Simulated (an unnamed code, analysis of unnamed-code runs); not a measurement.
Records of electronic-structure calculations.

**A hop of Mg in MgH2 (Pbcn), charge −2**

The cell holds 47 atoms: 15 Mg and 32 H. Its edges and angles: a = 8.559 Å, b = 8.559 Å, c = 8.559 Å, α = 116.9°, β = 101.7°, γ = 110.1°. It derives from MgH2 (space group Pbcn). Nearest the centre at fractional (0.376, 0.375, 0.251): H44 at 1.01 Å, Mg14 at 1.69 Å, H22 at 2.05 Å, H36 at 2.17 Å, H41 at 2.49 Å, H40 at 2.56 Å, Mg5 at 2.65 Å, Mg2 at 2.77 Å. The cell carries charge −2.

```
method                                  : plane-wave PAW DFT, r2SCAN; relaxation of all atoms of a defect supercell at fixed charge in a uniform background (and 2 further levels or steps)
program                                 : unnamed code
settings of one run                     : cutoff 500 eV, 1×1×1 k-mesh, hop length ideal 3.43813 Å
cost                                    : 4 runs, 3.7 min in all on 4 threads of Arm Neoverse V1, shared host (the runs of this entry)
notes                                   : The cell carries charge −2 in a uniform background. One k-point samples the zone, so gaps and level spacings can miss the band edges.
barrier forward                         : 0.96 eV (in doubt, see below)
barrier backward                        : 0.96 eV
end less start                          : 0.00 eV
hop length                              : 3.41 Å
band iterations, as the log counts them : 9
```

The top of the band lies 0.96 eV above the start and 0.96 eV above the end. In at least one step between neighbouring images a covalent bond changes partner or an atom goes far. The images sample such a step coarsely, so the top may lie higher.

[Logs are printed without paths, hosts, clocks, repeated set-up lines and the standing remarks that a program may print on its own settings, such as how far it seeks lower states.]

[Hosts, paths, dates, database ids (printed as entryN), source tags and the programs' standing remarks are cut or masked in the printed files.]
